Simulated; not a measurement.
# SiC (Moissanite 3C): what the settings do to the optical spectrum

Aim: to see which settings the spectrum of SiC (Moissanite 3C) depends on, and what each costs.

Method: DFT, PBE, plane-wave PAW, default files, scalar-relativistic, independent-particle optical response without local fields.

The experiments to compare with:

For SiC, 3C (beta, cubic zinc blende) (literature average; scatter up to 0.2), “Infrared properties of SiC particles” (1999, arxiv:astro-ph/9903031) quotes earlier work: ε∞ (high-frequency dielectric constant) 6.49 [average of published experimental values; polytype label garbled in the row, 3C inferred …].

This is a report of a sequence of runs, with most program output left out.

## Step 1: The starting structure

The structure is cubic, space group F-43m (No. 216). Conventional cell: a = 4.358 Å, b = 4.358 Å, c = 4.358 Å, α = 90.00°, β = 90.00°, γ = 90.00°. Si has 4 C at 1.89 Å nearest. Nearest to C lie 4 Si at 1.89 Å. Farther neighbours are not listed.

## Step 2: Spectrum

The spectrum is a sum over vertical transitions between filled and empty bands at the fixed density, so many empty bands are needed.

input.yaml

```yaml
crystal:
  lattice:
    - [0.0, 2.179, 2.179]
    - [2.179, 0.0, 2.179]
    - [2.179, 2.179, 0.0]
  atoms:
    - { symbol: Si, position: [0.0, 0.0, 0.0] }
    - { symbol: C, position: [0.75, 0.75, 0.75] }
kpoints:
  mp_grid: { grid: [9, 9, 9] }
scf:
  occupations: { method: fixed }
hamiltonian:
  xc: pbe
  pseudopotentials: { kind: paw }
output:
  optics:
    e_range: [0, 22]
    de: 0.05
    sigma: 0.2
    nscf_kmesh: { grid: [14, 14, 14] }
    bands: { spectra_wanted_up_to: 22 }
```

Run with:

```bash
$ dft run input.yaml --threads 4 --pin off --max-ram 8192MiB --backend cpu --events-out ev --progress --plain --runs-dir out
```

It took 3.3 s on 4 threads of AMD EPYC 7B13 (Zen 3), shared host; peak memory 0.48 GiB; 11 s of CPU time.

Read-outs, printed or worked out from the files:

```
electronic dielectric constant ε∞, mean over x, y and z (by symmetry where fewer were run) : 7.197
absorption onset, first axis (α over 10⁴ cm⁻¹, or the direct gap if that lies higher)      : 4.545 eV
main peak of Im epsilon, first axis                                                        : 6.834 eV
least direct gap on the mesh                                                               : 4.545 eV
bands summed                                                                               : 17
spectra valid up to                                                                        : 29.26 eV
program's estimate of the k-sum error in Im epsilon                                        : 0.05 %
electrons in the f-sum                                                                     : 6.856
```

Im ε, any direction against photon energy; read off at these points:

```csv
photon energy (eV),"Im ε, any direction"
4.00,4.0e-5
4.50,0.466
5.00,3.15
5.50,6.14
6.00,10.7
6.50,19.1
6.85,26.1
7.00,23.7
7.50,9.38
8.00,12.5
8.25,15.9
8.50,14.4
9.00,9.86
9.50,7.67
10.00,5.87
10.50,4.45
11.00,3.58
11.50,2.82
12.00,2.82
12.50,2.27
13.00,1.93
13.50,1.57
14.00,1.44
14.50,1.32
15.00,1.17
15.50,1.01
16.00,0.778
16.50,0.612
17.00,0.525
17.50,0.479
18.00,0.439
18.50,0.413
19.00,0.331
19.50,0.265
20.00,0.242
20.50,0.221
21.00,0.194
21.50,0.182
22.00,0.216
```

## Step 3: Sum at the mesh points, 14×14×14

How good is the plain sum over mesh points?

Edit input.yaml of step 2 so:

```diff
@@ -21,2 +21,3 @@
     nscf_kmesh: { grid: [14, 14, 14] }
+    kdotp_interpolation: "off"
     bands: { spectra_wanted_up_to: 22 }
```

Elapsed: 2 s, on 4 threads; peak memory 0.36 GiB.

Numbers from this step:

- electronic dielectric constant ε∞, mean over x, y and z (by symmetry where fewer were run): 7.199
- spectra valid up to: 29.89 eV

The sum runs over mesh points 0.18 Å⁻¹ apart with no interpolation, so peaks are partly noise of the mesh and static values carry its error.

The Im ε has structure finer than the step of the table below, so its rows give means over 1 eV, whole bins alone (the curve runs from 0 to 22 eV). Peaks (eV: height): base run 6.8: 26.1, 8.2: 15.9; sum at the mesh points, 14×14×14 6.8: 28.8, 8.3: 19.4.

The runs together. Table of Im ε by photon energy; means over each step:

```csv
photon energy (eV),base run,"sum at the mesh points, 14×14×14"
3,0,0
4,0.0414,0.0769
5,3.17,3.10
6,11.1,11.0
7,19.7,19.4
8,12.4,13.6
9,10.3,9.38
10,5.94,6.15
11,3.60,3.50
12,2.66,2.64
13,1.91,1.97
14,1.43,1.34
15,1.17,1.19
16,0.794,0.787
17,0.533,0.572
18,0.442,0.420
19,0.335,0.345
20,0.242,0.243
21,0.196,0.188
```

ε∞ stays at 7.20 and the least direct gap stays at 4.55 eV, in 62 % of the base run's time.

## Step 4: Norm-conserving files

Norm-conserving potentials need a higher cutoff and treat the core region otherwise than PAW, so they check the potentials.

This step: DFT, PBE, plane waves, norm-conserving files, scalar-relativistic, independent-particle optical response without local fields.

Edit input.yaml of step 3 so:

```diff
@@ -14,3 +14,3 @@
   xc: pbe
-  pseudopotentials: { kind: paw }
+  pseudopotentials: { kind: nc }
 output:
@@ -21,3 +21,2 @@
     nscf_kmesh: { grid: [14, 14, 14] }
-    kdotp_interpolation: "off"
     bands: { spectra_wanted_up_to: 22 }
```

It took 5.5 s on 4 threads; peak memory 0.51 GiB; 20 s of CPU time.

This step gave:

```
electronic dielectric constant ε∞, mean over x, y and z (by symmetry where fewer were run) : 7.192
absorption onset, first axis (α over 10⁴ cm⁻¹, or the direct gap if that lies higher)      : 4.542 eV
main peak of Im epsilon, first axis                                                        : 6.827 eV
least direct gap on the mesh                                                               : 4.542 eV
spectra valid up to                                                                        : 29.28 eV
electrons in the f-sum                                                                     : 6.805
```

The Im ε has structure finer than the step of the table below, so its rows give means over 1 eV, whole bins alone (the curve runs from 0 to 22 eV). Peaks (eV: height): base run 6.8: 26.1, 8.2: 15.9; norm-conserving files 6.8: 26.1, 8.2: 15.8.

The runs together. Table of Im ε by photon energy; means over each step:

```csv
photon energy (eV),base run,norm-conserving files
3,0,0
4,0.0414,0.0432
5,3.17,3.20
6,11.1,11.2
7,19.7,19.6
8,12.4,12.5
9,10.3,10.2
10,5.94,5.90
11,3.60,3.56
12,2.66,2.64
13,1.91,1.90
14,1.43,1.42
15,1.17,1.16
16,0.794,0.790
17,0.533,0.531
18,0.442,0.441
19,0.335,0.335
20,0.242,0.242
21,0.196,0.196
```

ε∞ hardly moves (7.197 to 7.192), the least direct gap hardly moves (4.545 to 4.542 eV), the onset hardly moves (4.545 to 4.542 eV) and the main peak stays at 6.83 eV, at 1.6 times the base run's time.

## Step 5: The ladder

Times are for 4 threads of AMD EPYC 7B13 (Zen 3), shared host. Results by setting:

```csv
no.,run,"electronic dielectric constant ε∞, mean over x, y and z (by symmetry where fewer were run)",least direct gap on the mesh (eV),time,memory (GiB)
1,spectrum,7.197,4.545,3.3 s,0.48
2,"sum at the mesh points, 14×14×14 (k not converged)",7.199,4.545,2 s,0.36
3,norm-conserving files,7.192,4.542,5.5 s,0.51
```

## Step 6: What came out

```yaml
electronic_dielectric_constant_eps_infinity_mean_over_x_y_and_z_by_symmetry_where_fewer_were_run_independent_particles: 7.20
absorption_onset_first_axis_alpha_over_1e4_cm_minus1_or_the_direct_gap_if_that_lies_higher: 4.55 eV
main_peak_of_im_epsilon_first_axis: 6.83 eV
```

What this shows: ε∞ changes by under 1 % in “norm-conserving files” and “sum at the mesh points, 14×14×14”. Lines 0.2 eV wide carry a tail of absorption under the direct gap, past the threshold already at 4.40 eV. Excitons and phonon-assisted transitions are missing, and so are local fields; PBE gaps are as a rule too small, which pulls the onset down and ε∞ up. In the base run ε includes the program's bounded estimate of what the bands above those summed add.

Comparison with the measured values:

| quantity | measured | PBE, no local fields |
| --- | --- | --- |
| ε∞ (mean of the tensor) | 6.49 | 7.20 (+10.9 %) |

Measured values from arxiv:astro-ph/9903031 (1999).

**Verdict.** The ε∞ is off by +10.9 %: fair agreement. The grades are ours: good and fair within 7 and 18 % for the ε∞. No cell relaxation is part of this session.

[Logs are printed without paths, hosts, clocks, repeated set-up lines and the standing remarks that a program may print on its own settings, such as how far it seeks lower states.]

[Hosts, paths, dates, database ids (printed as entryN), source tags and the programs' standing remarks are cut or masked in the printed files.]
